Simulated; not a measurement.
# Na2WO4 (Fd-3m): O_i (8-fold void), q = −1

One charge state (−1) of a self-interstitial in Na2WO4 (Fd-3m), run in a cell of 56 host atoms with 1 O put in.

Main program and level: unnamed code; plane-wave PAW DFT, PBEsol; relaxation and single points of a defect supercell at fixed charge in a uniform background.

## 1. The structure

The cell holds 57 atoms: 16 Na, 8 W and 33 O. Cell: a = 9.109 Å, b = 9.109 Å, c = 9.109 Å, α = 90.0°, β = 90.0°, γ = 90.0°. It derives from Na2WO4 (space group Fd-3m). Nearest the centre at fractional (0.250, 0.250, 0.250): O57 at 0.00 Å, Na1 at 1.97 Å, Na13 at 1.97 Å, Na5 at 1.97 Å, Na9 at 1.97 Å, O41 at 2.16 Å, O45 at 2.16 Å, O49 at 2.16 Å. The cell carries charge −1.

Known beforehand: the electronic dielectric constant, 2.87, and the static one, 6.09, from a response run on this crystal (DFPT, PBEsol) at that run's own cell.

The cell's shortest repeat is 9.1 Å.

The total moment is held at 1 μB.

## 2. Relaxation, PBEsol

Each atom starts 0.05 Å or so off its site in a random direction: a symmetric start keeps its symmetry, and would miss off-centre moves and Jahn–Teller distortions. Forces are taken at one point at (¼, ¼, ¼). The cell holds 1 electron more than the neutral one, with a uniform background that keeps it neutral on the whole. The electron count is odd, so at least one spin is unpaired; this run locks the moment at 1 μB.

Input file qm1_M1.relax/input.yaml:

```yaml
crystal:
  lattice:
    - [9.1091061, 0.0, 0.0]
    - [0.0, 9.1091061, 0.0]
    - [0.0, 0.0, 9.1091061]
  atoms:
    - { symbol: Na, position: [0.125, 0.375, 0.375] }
    - { symbol: Na, position: [0.125, 0.875, 0.875] }
    - { symbol: Na, position: [0.625, 0.375, 0.875] }
    - { symbol: Na, position: [0.625, 0.875, 0.375] }
    - { symbol: Na, position: [0.375, 0.125, 0.375] }
    - { symbol: Na, position: [0.375, 0.625, 0.875] }
    - { symbol: Na, position: [0.875, 0.125, 0.875] }
    - { symbol: Na, position: [0.875, 0.625, 0.375] }
    - { symbol: Na, position: [0.375, 0.375, 0.125] }
    - { symbol: Na, position: [0.375, 0.875, 0.625] }
    - { symbol: Na, position: [0.875, 0.375, 0.625] }
    - { symbol: Na, position: [0.875, 0.875, 0.125] }
    - { symbol: Na, position: [0.125, 0.125, 0.125] }
    - { symbol: Na, position: [0.125, 0.625, 0.625] }
    - { symbol: Na, position: [0.625, 0.125, 0.625] }
    - { symbol: Na, position: [0.625, 0.625, 0.125] }
    - { symbol: W, position: [0.25, 0.25, 0.75] }
    - { symbol: W, position: [0.25, 0.75, 0.25] }
    - { symbol: W, position: [0.75, 0.25, 0.25] }
    - { symbol: W, position: [0.75, 0.75, 0.75] }
    - { symbol: W, position: [0.0, 0.0, 0.5] }
    - { symbol: W, position: [0.0, 0.5, 0.0] }
    - { symbol: W, position: [0.5, 0.0, 0.0] }
    - { symbol: W, position: [0.5, 0.5, 0.5] }
    - { symbol: O, position: [0.36328797, 0.13671203, 0.63671203] }
    - { symbol: O, position: [0.36328797, 0.63671203, 0.13671203] }
    - { symbol: O, position: [0.86328797, 0.13671203, 0.13671203] }
    - { symbol: O, position: [0.86328797, 0.63671203, 0.63671203] }
    - { symbol: O, position: [0.13671203, 0.36328797, 0.63671203] }
    - { symbol: O, position: [0.13671203, 0.86328797, 0.13671203] }
    - { symbol: O, position: [0.63671203, 0.36328797, 0.13671203] }
    - { symbol: O, position: [0.63671203, 0.86328797, 0.63671203] }
    - { symbol: O, position: [0.13671203, 0.13671203, 0.86328797] }
    - { symbol: O, position: [0.13671203, 0.63671203, 0.36328797] }
    - { symbol: O, position: [0.63671203, 0.13671203, 0.36328797] }
    - { symbol: O, position: [0.63671203, 0.63671203, 0.86328797] }
    - { symbol: O, position: [0.36328797, 0.36328797, 0.86328797] }
    - { symbol: O, position: [0.36328797, 0.86328797, 0.36328797] }
    - { symbol: O, position: [0.86328797, 0.36328797, 0.36328797] }
    - { symbol: O, position: [0.86328797, 0.86328797, 0.86328797] }
    - { symbol: O, position: [0.38671203, 0.11328797, 0.11328797] }
    - { symbol: O, position: [0.38671203, 0.61328797, 0.61328797] }
    - { symbol: O, position: [0.88671203, 0.11328797, 0.61328797] }
    - { symbol: O, position: [0.88671203, 0.61328797, 0.11328797] }
    - { symbol: O, position: [0.11328797, 0.38671203, 0.11328797] }
    - { symbol: O, position: [0.11328797, 0.88671203, 0.61328797] }
    - { symbol: O, position: [0.61328797, 0.38671203, 0.61328797] }
    - { symbol: O, position: [0.61328797, 0.88671203, 0.11328797] }
    - { symbol: O, position: [0.11328797, 0.11328797, 0.38671203] }
    - { symbol: O, position: [0.11328797, 0.61328797, 0.88671203] }
    - { symbol: O, position: [0.61328797, 0.11328797, 0.88671203] }
    - { symbol: O, position: [0.61328797, 0.61328797, 0.38671203] }
    - { symbol: O, position: [0.38671203, 0.38671203, 0.38671203] }
    - { symbol: O, position: [0.38671203, 0.88671203, 0.88671203] }
    - { symbol: O, position: [0.88671203, 0.38671203, 0.88671203] }
    - { symbol: O, position: [0.88671203, 0.88671203, 0.38671203] }
  supercell: [1, 1, 1]
  defects: [{ interstitial: { symbol: O, position: [0.25, 0.25, 0.25] } }]
total_charge: -1
basis:
  ecutwfc: 420
  xc_grid: 2
hamiltonian:
  xc: pbesol
kpoints:
  mp_grid: { grid: [1, 1, 1], shift: [0.25, 0.25, 0.25] }
magnetization:
  spin_polarized: true
  initial_magnetization: 1
  spin_locking: { lock_magnetization: hard }
scf:
  occupations: { method: fixed }
  max_iter: 60
output:
  forces: true
  charged_corrections: { epsilon: 2.87, static_epsilon: 6.09 }
relax:
  f_tol: 0.02
  max_steps: 80
  random_displacement: { amplitude: 0.05, seed: 9809 }
checkpoint:
  write: "../qm1_M1.relax.run"
  compress: false
  write_wavefunctions: true
  write_every: 100000
```

Run with:

```sh
$ dft run input.yaml --threads 4 --pin off --max-ram 7536MiB --backend cpu --events-out ev --progress --plain --runs-dir out
```

Numbers of over 12 decimals in the logs are rounded to 6 here.

The log of the run:

```text
[... repeated set-up lines and file paths are left out, and long positions are rounded to six places ...]
Engine: dft, aarch64-unknown-linux-gnu
Pseudopotentials: kind: paw
Pseudopotential: Na, paw, valence charge 9, recommended cutoff 420 eV (normal), Na.paw
Pseudopotential: W, paw, valence charge 14, recommended cutoff 420 eV (normal), W.paw
Pseudopotential: O, paw, valence charge 6, recommended cutoff 420 eV (normal), O.paw
Functional definition: PBEsol
  exchange = pbesol_x
  correlation = pbesol_c
Crystal: 57 atoms, lattice volume = 755.835 Å³
Basis set: ecut = 420 eV, 14771 PW (Γ), exchange–correlation on 128×128×128 points (8 copies of the dense FFT grid, shifted against one another)
Bands: 285, of which v1, the nominal top of the filled ones, is band 228 counted from 1 (227 counted from 0)
Symmetry: 1 space group operations
k-points: 1
Non-local potential: Na, projectors of the file, l = 0: 3, l = 1: 2, l = 2: 1
Non-local potential: W, projectors of the file, l = 0: 3, l = 1: 2, l = 2: 2, l = 3: 1
Non-local potential: O, projectors of the file, l = 0: 2, l = 1: 2, l = 2: 1
PAW form: soft (Blöchl's): semilocal exchange-correlation on the pseudo side does not see the compensation charge
PAW frozen core: Na, regenerated for the run's functional, and the local potential with it (the file was generated under x = pbe(κ = 0.804, μ = 0.219515), c = pbe(β = 0.066725))
PAW frozen core: W, regenerated for the run's functional, and the local potential with it (the file was generated under x = pbe(κ = 0.804, μ = 0.219515), c = pbe(β = 0.066725))
PAW frozen core: O, regenerated for the run's functional, and the local potential with it (the file was generated under x = pbe(κ = 0.804, μ = 0.219515), c = pbe(β = 0.066725))
PAW one-centre angular grid: Na, 110 points (default); XC on 64 Gauss nodes
PAW one-centre angular grid: W, 590 points (default); XC on 64 Gauss nodes
PAW one-centre angular grid: O, 110 points (default); XC on 64 Gauss nodes
Initial density: superposition of atomic densities (chi_scale 0.1, normalization cell, long waves kept (reshape's long-wave potential 0.28 eV rms))
Starting moments: Σ|m| = 1 μB on 57 of 57 sites
Initial wavefunctions: pseudopotential atomic-orbital guess
Functional: x = pbesol(κ = 0.804, μ = 0.123457), c = pbesol(β = 0.046)
SCF iter   1: F=—  HF=-124251.651943 eV  |F-HF|=—  |Δ(HF+E_count)|=         —  Δρ=5.70e-2 (↑5.67e-2 ↓5.70e-2)  dr2=1.85e2  dr2_m=3.44e-1  M=1.000 μB ∫|m|=1.064 μB  β_m=0.30  ethr=3.10e-3  ⟨swp⟩=5.0  Hψ=1564  notcnv=0  defer=106
preconditioner: auto → Resta (q_TF=auto, 2.507 Å⁻¹)  ε∞=3.8  [insulator: Δε(μ)=0.028 eV  Ē_g=13.192 eV  n_scr=202 (ndim 8)  ℏωp=21.9 eV  f_vac=0.000  ε∞_Penn≈3.8]
spin=Collinear: Resta preconditioning applied to the charge; magnetization (m = ρ↑ − ρ↓) channel mixes plain (no charge-response kernel on spin).
SCF iter   2: F=—  HF=-124214.895875 eV  |F-HF|=—  |Δ(HF+E_count)|=    3.68e1  Δρ=3.41e-2 (↑3.11e-2 ↓3.41e-2)  dr2=5.13e1  dr2_m=5.45e-1  M=1.000 μB ∫|m|=1.082 μB  β_m=0.43  ethr=3.10e-3  ⟨swp⟩=3.0  Hψ=985  notcnv=0  defer=106
SCF iter   3: F=—  HF=-124200.703915 eV  |F-HF|=—  |Δ(HF+E_count)|=    1.42e1  Δρ=1.57e-2 (↑1.30e-2 ↓1.57e-2)  dr2=6.80e0  dr2_m=2.11e-1  M=1.000 μB ∫|m|=1.088 μB  β_m=0.54  ethr=3.10e-3  ⟨swp⟩=3.5  Hψ=1399  notcnv=0  defer=106
SCF iter   4: F=—  HF=-124198.827527 eV  |F-HF|=—  |Δ(HF+E_count)|=    1.88e0  Δρ=9.27e-3 (↑7.81e-3 ↓9.27e-3)  dr2=2.50e0  dr2_m=4.64e-2  M=1.000 μB ∫|m|=1.092 μB  β_m=0.54  ethr=1.49e-3  ⟨swp⟩=2.0  Hψ=862  notcnv=0  defer=107
SCF iter   5: F=—  HF=-124198.283241 eV  |F-HF|=—  |Δ(HF+E_count)|=   5.44e-1  Δρ=3.49e-3 (↑3.32e-3 ↓3.49e-3)  dr2=3.86e-1  dr2_m=4.88e-3  M=1.000 μB ∫|m|=1.100 μB  β_m=0.56  ethr=5.50e-4  ⟨swp⟩=2.5  Hψ=705  notcnv=0  defer=110
SCF iter   6: F=—  HF=-124198.216997 eV  |F-HF|=—  |Δ(HF+E_count)|=   6.62e-2  Δρ=1.18e-3 (↑1.18e-3 ↓1.18e-3)  dr2=3.45e-2  dr2_m=2.55e-4  M=1.000 μB ∫|m|=1.103 μB  β_m=0.64  ethr=8.48e-5  ⟨swp⟩=2.5  Hψ=754  notcnv=0  defer=111
SCF iter   7: F=—  HF=-124198.226949 eV  |F-HF|=—  |Δ(HF+E_count)|=   9.95e-3  Δρ=6.52e-4 (↑6.22e-4 ↓6.52e-4)  dr2=1.04e-2  dr2_m=1.21e-4  M=1.000 μB ∫|m|=1.105 μB  β_m=0.64  ethr=7.58e-6  ⟨swp⟩=2.5  Hψ=744  notcnv=0  defer=111
SCF iter   8: F=—  HF=-124198.228978 eV  |F-HF|=—  |Δ(HF+E_count)|=   2.03e-3  Δρ=2.99e-4 (↑2.18e-4 ↓2.99e-4)  dr2=1.66e-3  dr2_m=7.26e-5  M=1.000 μB ∫|m|=1.103 μB  β_m=0.59  ethr=2.29e-6  ⟨swp⟩=2.5  Hψ=679  notcnv=0  defer=111
SCF iter   9: F=—  HF=-124198.231044 eV  |F-HF|=—  |Δ(HF+E_count)|=   2.07e-3  Δρ=1.98e-4 (↑8.32e-5 ↓1.98e-4)  dr2=2.22e-4  dr2_m=6.64e-5  M=1.000 μB ∫|m|=1.103 μB  β_m=0.64  ethr=3.64e-7  ⟨swp⟩=2.0  Hψ=820  notcnv=0  defer=111
SCF iter  10: F=—  HF=-124198.231139 eV  |F-HF|=—  |Δ(HF+E_count)|=   9.49e-5  Δρ=1.64e-4 (↑4.39e-5 ↓1.64e-4)  dr2=9.27e-5  dr2_m=5.24e-5  M=1.000 μB ∫|m|=1.103 μB  β_m=0.82  ethr=4.87e-8  ⟨swp⟩=2.0  Hψ=689  notcnv=0  defer=111
SCF iter  11: F=—  HF=-124198.231226 eV  |F-HF|=—  |Δ(HF+E_count)|=   8.67e-5  Δρ=1.43e-4 (↑5.08e-5 ↓1.43e-4)  dr2=1.17e-4  dr2_m=3.57e-5  M=1.000 μB ∫|m|=1.102 μB  β_m=0.91  ethr=2.04e-8  ⟨swp⟩=3.0  Hψ=758  notcnv=0  defer=111
SCF iter  12: F=—  HF=-124198.231259 eV  |F-HF|=—  |Δ(HF+E_count)|=   3.34e-5  Δρ=1.15e-4 (↑5.49e-5 ↓1.15e-4)  dr2=1.15e-4  dr2_m=1.98e-5  M=1.000 μB ∫|m|=1.102 μB  β_m=0.95  ethr=2.04e-8  ⟨swp⟩=3.0  Hψ=759  notcnv=0  defer=111
SCF iter  13: F=—  HF=-124198.231294 eV  |F-HF|=—  |Δ(HF+E_count)|=   3.52e-5  Δρ=6.19e-5 (↑4.74e-5 ↓6.19e-5)  dr2=7.49e-5  dr2_m=2.71e-6  M=1.000 μB ∫|m|=1.102 μB  β_m=0.86  ethr=2.04e-8  ⟨swp⟩=3.0  Hψ=1016  notcnv=0  defer=111
SCF iter  14: F=—  HF=-124198.231294 eV  |F-HF|=—  |Δ(HF+E_count)|=   1.38e-7  Δρ=4.21e-5 (↑3.55e-5 ↓4.21e-5)  dr2=3.67e-5  dr2_m=1.05e-6  M=1.000 μB ∫|m|=1.102 μB  β_m=0.74  ethr=1.65e-8  ⟨swp⟩=3.0  Hψ=758  notcnv=0  defer=111
SCF iter  15: F=—  HF=-124198.231289 eV  |F-HF|=—  |Δ(HF+E_count)|=   4.93e-6  Δρ=2.30e-5 (↑7.10e-6 ↓2.30e-5)  dr2=2.68e-6  dr2_m=9.73e-7  M=1.000 μB ∫|m|=1.102 μB  β_m=0.87  ethr=2.20e-9  ⟨swp⟩=2.0  Hψ=1514  notcnv=0
SCF iter  16: F=—  HF=-124198.231291 eV  |F-HF|=—  |Δ(HF+E_count)|=   1.26e-6  Δρ=2.12e-5 (↑7.79e-6 ↓2.12e-5)  dr2=2.67e-6  dr2_m=7.77e-7  M=1.000 μB ∫|m|=1.102 μB  β_m=0.93  ethr=5.89e-10  ⟨swp⟩=3.5  Hψ=1323  notcnv=0
SCF iter  17: F=—  HF=-124198.231291 eV  |F-HF|=—  |Δ(HF+E_count)|=   8.97e-7  Δρ=2.18e-5 (↑1.01e-5 ↓2.18e-5)  dr2=3.73e-6  dr2_m=7.47e-7  M=1.000 μB ∫|m|=1.102 μB  β_m=0.97  ethr=5.86e-10  ⟨swp⟩=3.0  Hψ=1284  notcnv=0
[...]
relax step   8: F+E_penalty+E_count = -124201.33734660 eV  Δ(F+E_penalty+E_count) = +3.374e-3 eV  max|allowed force component| = 2.313e-1 eV/Å  Δτ_max = 0.1464 Å  (7 SCF iters, dr2 threshold 4.99e-5 eV, rejected (line search))
relax step   9: F+E_penalty+E_count = -124201.35590912 eV  Δ(F+E_penalty+E_count) = -1.519e-2 eV  max|allowed force component| = 3.207e-2 eV/Å  Δτ_max = 0.0732 Å  (10 SCF iters, accepted)
relax step  10: F+E_penalty+E_count = -124201.35697548 eV  Δ(F+E_penalty+E_count) = -1.066e-3 eV  max|allowed force component| = 6.207e-3 eV/Å  Δτ_max = 0.0357 Å  (9 SCF iters, accepted)
SCF iter   1: F=—  HF=-124201.351797 eV  |F-HF|=—  |Δ(HF+E_count)|=         —  Δρ=1.65e-3 (↑6.72e-4 ↓1.65e-3)  dr2=8.95e-3  dr2_m=4.87e-3  M=1.000 μB ∫|m|=1.089 μB  β_m=0.30  ethr=2.04e-5  ⟨swp⟩=5.0  Hψ=1295  notcnv=0  defer=111
SCF iter   2: F=—  HF=-124201.353084 eV  |F-HF|=—  |Δ(HF+E_count)|=   1.29e-3  Δρ=1.14e-3 (↑4.57e-4 ↓1.14e-3)  dr2=3.26e-3  dr2_m=2.50e-3  M=1.000 μB ∫|m|=1.089 μB  β_m=0.55  ethr=1.97e-6  ⟨swp⟩=2.0  Hψ=808  notcnv=0  defer=106
SCF iter   3: F=—  HF=-124201.355396 eV  |F-HF|=—  |Δ(HF+E_count)|=   2.31e-3  Δρ=3.52e-4 (↑2.32e-4 ↓3.52e-4)  dr2=1.80e-3  dr2_m=1.66e-4  M=1.000 μB ∫|m|=1.089 μB  β_m=0.50  ethr=7.17e-7  ⟨swp⟩=2.0  Hψ=762  notcnv=0  defer=97
SCF iter   4: F=—  HF=-124201.355292 eV  |F-HF|=—  |Δ(HF+E_count)|=   1.03e-4  Δρ=9.62e-5 (↑4.10e-5 ↓9.62e-5)  dr2=5.52e-5  dr2_m=1.52e-5  M=1.000 μB ∫|m|=1.089 μB  β_m=0.72  ethr=3.96e-7  ⟨swp⟩=2.0  Hψ=706  notcnv=0  defer=96
SCF iter   5: F=—  HF=-124201.357121 eV  |F-HF|=—  |Δ(HF+E_count)|=   1.83e-3  Δρ=3.78e-5 (↑2.86e-5 ↓3.78e-5)  dr2=2.47e-5  dr2_m=1.35e-6  M=1.000 μB ∫|m|=1.089 μB  β_m=0.63  ethr=1.21e-8  ⟨swp⟩=2.0  Hψ=761  notcnv=0  defer=96
SCF iter   6: F=—  HF=-124201.357118 eV  |F-HF|=—  |Δ(HF+E_count)|=   3.59e-6  Δρ=1.65e-5 (↑8.51e-6 ↓1.65e-5)  dr2=2.14e-6  dr2_m=5.76e-7  M=1.000 μB ∫|m|=1.089 μB  β_m=0.78  ethr=5.43e-9  ⟨swp⟩=2.0  Hψ=731  notcnv=0  defer=96
SCF iter   7: F=—  HF=-124201.357118 eV  |F-HF|=—  |Δ(HF+E_count)|=   4.79e-7  Δρ=6.86e-6 (↑4.61e-6 ↓6.86e-6)  dr2=6.25e-7  dr2_m=7.26e-8  M=1.000 μB ∫|m|=1.089 μB  β_m=0.79  ethr=4.70e-10  ⟨swp⟩=2.0  Hψ=761  notcnv=0  defer=96
SCF iter   8: F=—  HF=-124201.357118 eV  |F-HF|=—  |Δ(HF+E_count)|=   1.03e-8  Δρ=2.98e-6 (↑2.88e-6 ↓2.98e-6)  dr2=2.10e-7  dr2_m=5.57e-9  M=1.000 μB ∫|m|=1.089 μB  β_m=0.68  ethr=1.37e-10  ⟨swp⟩=3.0  Hψ=750  notcnv=0  defer=96
SCF iter   9: F=-124201.357118 eV  HF=-124201.357118 eV  |F-HF|=7.96e-9  |Δ(HF+E_count)|=   3.70e-8  Δρ=7.88e-7 (↑7.43e-7 ↓7.88e-7)  dr2=1.43e-8  dr2_m=6.30e-10  M=1.000 μB ∫|m|=1.089 μB  ethr=2.20e-11  ⟨swp⟩=4.0  Hψ=1274  notcnv=0
SCF 11 converged in 9 iterations: F = -124201.357118 eV  dr2 = 1.43e-8
relax step  11: F+E_penalty+E_count = -124201.35711820 eV  Δ(F+E_penalty+E_count) = -1.427e-4 eV  max|allowed force component| = 9.629e-3 eV/Å  Δτ_max = 0.0205 Å  (9 SCF iters, accepted)
NSCF: frozen V_eff on 1 k-points
the band table was solved once a step of the walk had ended and its energy, with any forces and stress, was formed, with the checks that follow a solve (2268 applications of the Hamiltonian). They found nothing against the state; [...]
SCF converged after 9 iterations
Stability checked in part: among states of this total moment the steps that led to this state did not find it unstable. No probe was made; neither looks for a lower state of another moment (fixed_total_moment; see scf.lower_state_search)
Magnetization: 1.0000 μB (228.0000 up, 227.0000 down)
Absolute magnetization: 1.0915 μB (∫|ρ↑−ρ↓|, with the PAW one-centre terms)
Spin contamination: 0.0037 ħ² per cell (⟨S²⟩ above its minimum at these occupations)
Per-site moments (μB) at R_I (Å): [(0.00286537, 0.896655), (1.3952957304960761e-5, 0.950337), (1.954268215259345e-5, 0.949810), [... 54 left out ...]
Free energy (F): -124201.357118 eV
Harris-Foulkes:  -124201.357118 eV  (|F-HF|=7.96e-9)
Internal energy: -124201.357118 eV  (E = F + TS)
E sigma→0 (E₀):  -124201.357118 eV
Fermi energy:    6.835621 (↑ 6.272509, ↓ 6.835621) eV
--- Per-component energies (eV) ---
  E_band       = -5758.563563
  E_kinetic    = 11291.082104
  E_local      = -40417.234894  (includes V_loc(G=0)·N_el)
  E_nonlocal   = 3476.498872
  E_hartree    = 14237.722105
  E_xc         = -5134.054959
  E_vxc        = -5777.527207  (∫ρ·V_xc dr)
  E_paw        = -76565.439109  (= ΣΔE_a)
  E_vpaw       = -2806.907838  (= ΣTr[D̂ρ^β])
  E_aug_tail   = 0.080884  (compensation charges beyond the density's cutoff)
  E_ewald      = -31093.826060
  E_core_change = 3.813939  (= ΣΔE_core)
  E_smearing   = -0.000000  (= −TS)
  E_closure    = 0.000000  (closes the sum)
  E_deformation_potential = -14.368660  (in the stress; not in F)
  Σ components = -124201.357118   (vs F -124201.357118, Δ=0.00e0)
--- Forces (eV/Å), atoms counted from 1 ---
  atom   1  Na     0.00617494    -0.00453051    -0.00326525
  atom   2  Na     0.00068132    -0.00211204    -0.00080792
  [... 2 atoms left out ...]
  atom   5  Na    -0.00259756     0.00378691    -0.00333073
  [... 3 atoms left out ...]
  atom   9  Na    -0.00963005    -0.00464020     0.00472095
  [... 3 atoms left out ...]
  atom  13  Na     0.00249884     0.00695402     0.00212744
  [... 11 atoms left out ...]
  atom  25  O     -0.00234867     0.00237426     0.00361130
  [... 15 atoms left out ...]
  atom  41  O      0.00250332    -0.00183295     0.00181712
  [... 3 atoms left out ...]
  atom  45  O      0.00341273    -0.00270277     0.00684825
  [... 3 atoms left out ...]
  atom  49  O     -0.00115751     0.00090006     0.00077768
  [... 3 atoms left out ...]
  atom  53  O     -0.00160421    -0.00003377    -0.00109986
  [... 3 atoms left out ...]
  atom  57  O      0.00293558    -0.00209664    -0.00573199
  max |Σ_I F_I| component: 1.05e-4 eV/Å
--- Charged-cell corrections in eV (Makov–Payne, q = -1.000 e, ε = 6.090) ---
  F (periodic)     = -124201.357118  (uncorrected; the corrections below are reported, never added to it)
  E_corr1          = +0.368242  (monopole, q²α_M/2εL)
  F Makov-Payne    = -124200.988876  (F + E_corr1; no measured alignment; for a localised charge, not one spread in a band: unchecked)
  no potential alignment in this run, which stands beside a crystal: run the host's input off dft write-host-input, and read the two finished runs by dft place-levels (neither reads a slab, a wire or a sheet, whose cell leaves a vacuum)
--- Band table (eV) ---
  k-point 0 ↑: bands = ["-68.5950", "-68.5945", "-68.5418", "-68.4827", [... 277 left out ...] "14.6240", "14.7766", "14.8773", "14.8993"]
  k-point 0 ↓: bands = ["-68.5951", "-68.5946", "-68.5420", "-68.4827", [... 277 left out ...] "14.6254", "14.7844", "14.8840", "14.9026"]
--- Relaxed structure (11 steps of the walk, 10 accepted, 0 SCFs on fresh bases) ---
  F+E_penalty+E_count = -124201.35711820 eV   max|allowed force component| = 9.629e-3 eV/Å
  atoms:
    - { symbol: Na, position: [0.133624, 0.366924, 0.371871] }
    - { symbol: Na, position: [0.128336, 0.873579, 0.874991] }
    [... 2 atoms left out ...]
    - { symbol: Na, position: [0.365201, 0.135401, 0.369187] }
    [... 3 atoms left out ...]
    - { symbol: Na, position: [0.399237, 0.396159, 0.116715] }
    [... 3 atoms left out ...]
    - { symbol: Na, position: [0.104723, 0.101721, 0.117027] }
    [... 11 atoms left out ...]
    - { symbol: O, position: [0.363180, 0.137326, 0.636108] }
    [... 15 atoms left out ...]
    - { symbol: O, position: [0.413793, 0.086141, 0.117605] }
    [... 3 atoms left out ...]
    - { symbol: O, position: [0.083180, 0.416465, 0.119714] }
    [... 3 atoms left out ...]
    - { symbol: O, position: [0.101679, 0.100189, 0.405622] }
    [... 3 atoms left out ...]
    - { symbol: O, position: [0.400542, 0.399065, 0.405709] }
    [... 3 atoms left out ...]
    - { symbol: O, position: [0.247442, 0.253614, 0.195375] }
```

Run time: 3.6 min. Hardware: 4 threads of Arm Neoverse V2, shared host; peak memory 2.5 GiB; 14 min of CPU time.

The steps of the relaxation:

```tsv
step	energy less that of the first step (eV)	largest force component (eV/Å)
1	0.0000	4.3754
2	-2.5236	0.9187
3	-2.9648	0.3896
4	-3.0464	0.2575
5	-3.0867	0.1559
6	-3.1079	0.1389
7	-3.1094	0.2508
8	-3.1061	0.2313
9	-3.1246	0.0321
10	-3.1257	0.0062
11	-3.1258	0.0096
```

Relaxation step 8 was tried and not accepted.

The atoms that moved most (Å, from the sites as typed, ahead of the random displacement, the mean shift of all atoms taken out):

```tsv
atom	dx	dy	dz	length
O57	-0.025	0.029	-0.494	0.495
O45	-0.276	0.267	0.062	0.389
O41	0.245	-0.251	0.043	0.354
Na9	0.219	0.189	-0.072	0.298
Na13	-0.186	-0.216	-0.069	0.293
O44	-0.158	0.157	-0.095	0.242
O53	0.125	0.109	0.177	0.242
O49	-0.107	-0.123	0.176	0.240
```

The largest force component ends at 0.0096 eV/Å, within the tolerance of 0.02 eV/Å. The energy fell by 3.13 eV, counted from the randomly displaced start.

Neighbours of O57 at the end:

```tsv
atom	distance (Å)
Na9	2.028
Na13	2.028
Na1	2.174
Na5	2.195
O45	2.217
O41	2.264
O53	2.715
O49	2.717
```

[end of part 1 of 2]

[Logs are printed without paths, hosts, clocks, repeated set-up lines and the standing remarks that a program may print on its own settings, such as how far it seeks lower states.]

[Hosts, paths, dates, database ids (printed as entryN), source tags and the programs' standing remarks are cut or masked in the printed files.]

[A defect's name tells the site on which it was built; relaxed atoms can leave that site.]

[For some hosts the program warned that the k-mesh of the response run may be too coarse for force constants and the static dielectric constant; such warnings are not shown here.]
